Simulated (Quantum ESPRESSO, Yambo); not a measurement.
# KF (Pm-3m): G0W0 with Yambo, start to end, part 2 of 3

Wanted: ground state, empty states, screening and self-energy for KF (Pm-3m).

Quantum ESPRESSO 7.5 and Yambo 5.3.0; LDA and many-body steps on it, plane waves. Known limits of the many-body steps: not at the basis limit; coarse k mesh.

So far. Step 2 (Ground state): The gap is indirect, with the least direct gap 0.05 eV higher. Step 3 (Bands along the symmetry lines): The gap is 5.937 eV, as in the run before at this level.

## Step 4: Empty states on the mesh, 4×4×4 mesh, 86 bands

Level of this step: DFT, LDA, plane waves, norm-conserving pseudopotentials (Quantum ESPRESSO).

The sums over transitions need many empty states on a uniform mesh; this step solves for them.

File pw.in:

```
&control
  calculation = 'nscf'
  prefix = 'x'
  outdir = 'o'
  pseudo_dir = 'pseudo'
/
&system
  ibrav = 0
  nat = 2
  ntyp = 2
  ecutwfc = 72.0
  nbnd = 86
  force_symmorphic = .true.
/
&electrons
  conv_thr = 1e-9
  electron_maxstep = 80
  diago_full_acc = .true.
  diago_thr_init = 5e-6
/
ATOMIC_SPECIES
  K 39.098 K.upf
  F 18.998 F.upf
CELL_PARAMETERS angstrom
  3.2589550000 0.0000000000 0.0000000000
  0.0000000000 3.2589550000 0.0000000000
  0.0000000000 0.0000000000 3.2589550000
ATOMIC_POSITIONS crystal
  K 0.0000000000 0.0000000000 0.0000000000
  F 0.5000000000 0.5000000000 0.5000000000
K_POINTS automatic
  4 4 4 0 0 0
```

Command:

```sh
$ OMP_NUM_THREADS=1 mpirun -n 4 pw.x -nk 4 -in pw.in > pw.out
```

What it wrote:

```text
[banner, memory and clock lines left out]
Program PWSCF v.7.5 starts

     Atomic positions and unit cell read from directory:
     o/x.save/

     Message from routine setup:
     using ibrav=0 with symmetry is DISCOURAGED, use correct ibrav instead

     G-vector sticks info

     bravais-lattice index     =            0
     lattice parameter (alat)  =       6.1585  a.u.
     unit-cell volume          =     233.5779 (a.u.)^3
     number of atoms/cell      =            2
     number of atomic types    =            2
     number of electrons       =        16.00
     number of Kohn-Sham states=           86
     kinetic-energy cutoff     =      72.0000  Ry
     charge density cutoff     =     288.0000  Ry
     Exchange-correlation= SLA  PW   NOGX NOGC
                           (   1   4   0   0   0   0   0)

     celldm(1)=   6.158532  celldm(2)=   0.000000  celldm(3)=   0.000000
     celldm(4)=   0.000000  celldm(5)=   0.000000  celldm(6)=   0.000000

     crystal axes: (cart. coord. in units of alat)
               a(1) = (   1.000000   0.000000   0.000000 )
               a(2) = (   0.000000   1.000000   0.000000 )
               a(3) = (   0.000000   0.000000   1.000000 )

     reciprocal axes: (cart. coord. in units 2 pi/alat)
               b(1) = (  1.000000  0.000000  0.000000 )
               b(2) = (  0.000000  1.000000  0.000000 )
               b(3) = (  0.000000  0.000000  1.000000 )
     Pseudo is Norm-conserving + core correction, Zval =  9.0
     Generated using ONCVPSP code by D. R. Hamann
     Using radial grid of 2170 points,  6 beta functions with:
     Pseudo is Norm-conserving + core correction, Zval =  7.0
     Generated using ONCVPSP code by D. R. Hamann
     Using radial grid of  824 points,  5 beta functions with:
     K                 9.00    39.09800     K ( 1.00)
     F                 7.00    18.99800     F ( 1.00)

     48 Sym. Ops., with inversion, found

   Cartesian axes

     site n.     atom                  positions (alat units)
         1        K      tau(   1) = (   0.0000000   0.0000000   0.0000000  )
         2        F      tau(   2) = (   0.5000000   0.5000000   0.5000000  )

     number of k points=    10
                       cart. coord. in units 2pi/alat
        k(    1) = (   0.0000000   0.0000000   0.0000000), wk =   0.0312500
        k(    2) = (   0.0000000   0.0000000   0.2500000), wk =   0.1875000
        k(    3) = (   0.0000000   0.0000000  -0.5000000), wk =   0.0937500
[...]
k(    9) = (   0.2500000  -0.5000000  -0.5000000), wk =   0.1875000
        k(   10) = (  -0.5000000  -0.5000000  -0.5000000), wk =   0.0312500

     Dense  grid:    19309 G-vectors     FFT dimensions: (  36,  36,  36)

     The potential is recalculated from file :
     o/x.save/charge-density

     Starting wfcs are    9 randomized atomic wfcs +   77 random wfcs

     Band Structure Calculation

     End of band structure calculation

          k = 0.0000 0.0000 0.0000 (  2469 PWs)   bands (ev):

   -24.2344 -16.1376  -7.4399  -7.4399  -7.4399   2.2508   2.2508   2.2508
     8.2383  10.4159  10.4159  16.0039  16.0039  16.0039  22.7201  22.7201
    22.7201  23.4430  23.4430  27.9792  27.9792  27.9792  33.1389  33.1677
[...]
84.0822  91.5672  91.5672  91.8255  91.8255  91.8255

          k = 0.0000 0.0000 0.2500 (  2425 PWs)   bands (ev):

[...]
90.4096  90.6031  91.5096  91.5908  91.5908  93.8779

          k = 0.0000 0.0000-0.5000 (  2392 PWs)   bands (ev):

[...]
74.7527  78.9345  80.8631  80.8631  81.1123  81.1123  81.7940  82.0063
    82.1013  87.2407  87.4015  87.4015  88.2346  88.2617  90.9784  91.0951
    91.3596  94.4429  94.4429  96.5893  96.5893  97.0855

          k = 0.0000 0.2500 0.2500 (  2430 PWs)   bands (ev):

     [... further k-points ...]

     highest occupied, lowest unoccupied level (ev):     2.3015    8.2383

     XML data file, pseudopotentials, collected wavefunctions
```

The job ended after 4.9 s (4 MPI ranks of Arm Neoverse V1, shared host; peak memory 0.25 GiB; 19 s of CPU time).

Numbers from this step:

```yaml
gap: 5.937 eV
k_of_the_valence_top: 0, -0.5, -0.5
k_of_the_conduction_bottom: 0, 0, 0
least_direct_gap: 5.987 eV
k_points_computed: 10
lowest_point_of_the_top_converged_band_above_the_valence_top: 89.5240 eV
```

On this mesh the gap is 5.937 eV.

## Step 5: Conversion and set-up

This step: Yambo 5.3.0; conversion and set-up on LDA, plane waves, norm-conserving pseudopotentials.

The states are converted to the many-body program's format and the q mesh is built.

Command:

```sh
$ (cd o/x.save; p2y > p2y.log; mv SAVE ../..); yambo > setup.log
```

What it wrote:

```text
 Yambo, version 5.3.0

 [02] CORE Variables Setup
 =========================

  [02.01] Unit cells
  ==================

  Cell kind             :  CUB
  Atoms in the cell     :  K  F
  number of K  atoms    :  1
  number of F  atoms    :  1

  List of atomic masses
  Mass of K     :  39.09800
  Mass of F     :  18.99800

  List of atomic coordinates    : [cc]
  K1       :  0.000000  0.000000  0.000000  order 1
  F1       :  3.079266  3.079266  3.079266  order 2

  Alat factors          :  6.158532  6.158532  6.158532 [a.u.]
  Direct lattice volume :  233.5779 [a.u.]
  Direct lattice vectors:  A[ 1 ]  A[ 2 ]  A[ 3 ]
   A[ 1 ]:  1.000000  0.000000  0.000000  [iru]
   6.158532  0.000000  0.000000  [cc]
   A[ 2 ]:  0.000000  1.000000  0.000000  [iru]
   0.000000  6.158532  0.000000  [cc]
   A[ 3 ]:  0.000000  0.000000  1.000000  [iru]
   0.000000  0.000000  6.158532  [cc]

  Recip. lattice volume :  1.061959 [a.u.]
  Recip. lattice vectors:  B[ 1 ]  B[ 2 ]  B[ 3 ]
   B[ 1 ]:  1.000000  0.000000  0.000000  [iku]
   1.020241  0.000000  0.000000  [cc]
   B[ 2 ]:  0.000000  1.000000  0.000000  [iku]
   0.000000  1.020241  0.000000  [cc]
   B[ 3 ]:  0.000000  0.000000  1.000000  [iku]
   0.000000  0.000000  1.020241  [cc]

  [02.02] Symmetries
  ==================

  Inversion symmetry    : yes
  Spatial inversion     : yes
  Inversion index       :  25
  K-space Time-reversal : no
  Magnetic symmetries   : no
  Group table correct   : yes
  Symmetries units      :  [cc]

   [S  1]:  1.000000  0.000000  0.000000  0.000000  1.000000  0.000000  0.000000  0.000000  1.000000
   [S  2]: -1.000000  0.000000  0.000000  0.000000 -1.000000  0.000000  0.000000  0.000000  1.000000
   [S  3]: -1.000000  0.000000  0.000000  0.000000  1.000000  0.000000  0.000000  0.000000 -1.000000
[...]
[... 36 further rows ...]
   [S 47]:  0.000000  1.000000  0.000000  0.000000  0.000000 -1.000000  1.000000  0.000000  0.000000
   [S 48]:  0.000000 -1.000000  0.000000  0.000000  0.000000  1.000000  1.000000  0.000000  0.000000

  [02.03] Reciprocal space
  ========================

  nG shells         :  233
  nG charge         :  19309
  nG WFs            :   3187
  nC WFs            :  2469
  G-vecs. in first 23 shells:  [ Number ]
     1    7   19   27   33   57   81   93  123
    147   171   179   203   251   257   305   341   365
    389   437   461   485   515
  ...
  Shell energy in first 23 shells:  [ mHa ]
    0.00000      520.446      1040.89      1561.34      2081.78      2602.23      3122.67      4163.56      4684.01
    5204.46      5724.90      6245.35      6765.79      7286.24      8327.13      8847.57      9368.02      9888.46
    10408.9      10929.4      11449.8      12490.7      13011.1
  ...

  [02.04] K-grid lattice
  ======================

  Compatible Grid is   : 3D
  Base K vectors       :  K_min[ 1 ]  K_min[ 2 ]  K_min[ 3 ]
[...]
IBZ K-points                                      :  10
  BZ  K-points                                      :   64

  K/Q-points units:
  rlu = crystal or reduced units; cc = cartesian coordinates; iku = interal k-units

  K [ 1]         [rlu]:  0.000000  0.000000  0.000000
         WF components:  2469
  K [ 2]         [rlu]:  0.000000  0.000000  0.250000
         WF components:  2425
  K [ 3]         [rlu]:  0.000000  0.000000 -0.500000
         WF components:  2392
[...]
K [ 8]         [rlu]:  0.250000  0.250000 -0.500000
[...]
K [ 9]         [rlu]:  0.250000 -0.500000 -0.500000
         WF components:  2408
  K [10]         [rlu]: -0.500000 -0.500000 -0.500000
         WF components:  2440

  [02.05] Energies & Occupations
  ==============================

  [X] === General ===
  [X] Electronic Temperature                        :  0.000000  0.000000 [eV K]
  [X] Bosonic    Temperature                        :  0.000000  0.000000 [eV K]
  [X] Finite Temperature mode                       : no
  [X] El. density                                   :  0.46226E+24 [cm-3]
  [X] Fermi Level                                   :  2.301472 [eV]

  [X] === Gaps and Widths ===
  [X] Conduction Band Min                           :  5.936781 [eV]
  [X] Valence Band Max                              :  0.000000 [eV]
  [X] Filled Bands                                  :   8
  [X] Empty Bands                                   :    9   86
  [X] Direct Gap                                    :  5.987433 [eV]
  [X] Direct Gap localized at k                     :  1
  [X] Indirect Gap                                  :  5.936781 [eV]
  [X] Indirect Gap between kpts                     :   6   1
  [X] Last valence band width                       :  1.073400 [eV]
  [X] 1st conduction band width                     :  4.345878 [eV]

  E @ K [ 1]:  [eV]
  -26.53589 -18.43908  -9.74133  -9.74133  -9.74133  -0.05065  -0.05065  -0.05065
    5.93678   8.11439   8.11439  13.70240  13.70240  13.70240  20.41862  20.41862
  occ @ K [ 1]
   2.000000  2.000000  2.000000  2.000000  2.000000  2.000000  2.000000  2.000000
[...]
E @ K [ 2]:  [eV]
[...]
occ @ K [ 2]
[...]
E @ K [ 3]:  [eV]
[...]
occ @ K [ 3]
[...]
E @ K [ 8]:  [eV]
[...]
occ @ K [ 8]
[...]
E @ K [ 9]:  [eV]
[...]
occ @ K [ 9]
[...]
E @ K [10]:  [eV]
[...]
occ @ K [10]
   2.000000  2.000000  2.000000  2.000000  2.000000  2.000000  2.000000  2.000000
   0.000000  0.000000  0.000000  0.000000  0.000000  0.000000  0.000000  0.000000

 [03] Transferred momenta grid and indexing
 ==========================================

 IBZ Q-points                                      :  10
 BZ  Q-points                                      :   64

 K/Q-points units:
 rlu = crystal or reduced units; cc = cartesian coordinates; iku = interal k-units

 Q [ 1]         [rlu]:  0.000000  0.000000  0.000000
 Q [ 2]         [rlu]:  0.000000  0.000000  0.250000
 Q [ 3]         [rlu]:  0.000000  0.000000 -0.500000
[...]
Q [ 8]         [rlu]:  0.250000  0.250000 -0.500000
 Q [ 9]         [rlu]:  0.250000 -0.500000 -0.500000
 Q [10]         [rlu]: -0.500000 -0.500000 -0.500000

  [03.01] X indexes
  =================

   [03.01.01] Sigma indexes
   ========================

 [06] Game Over & Game summary
```

(Continued in part 3 of 3.)

[Paths, hosts, dates, memory and timing lines, banners, echoed tables and standing remarks are left out of the program output.]

[Logs are printed without paths, hosts, clocks, repeated set-up lines and the standing remarks that a program may print on its own settings, such as how far it seeks lower states.]

[Runs of the session that timed out or met a known fault of the program may be left out.]

[Hosts, paths, dates, database ids (printed as entryN), source tags and the programs' standing remarks are cut or masked in the printed files.]
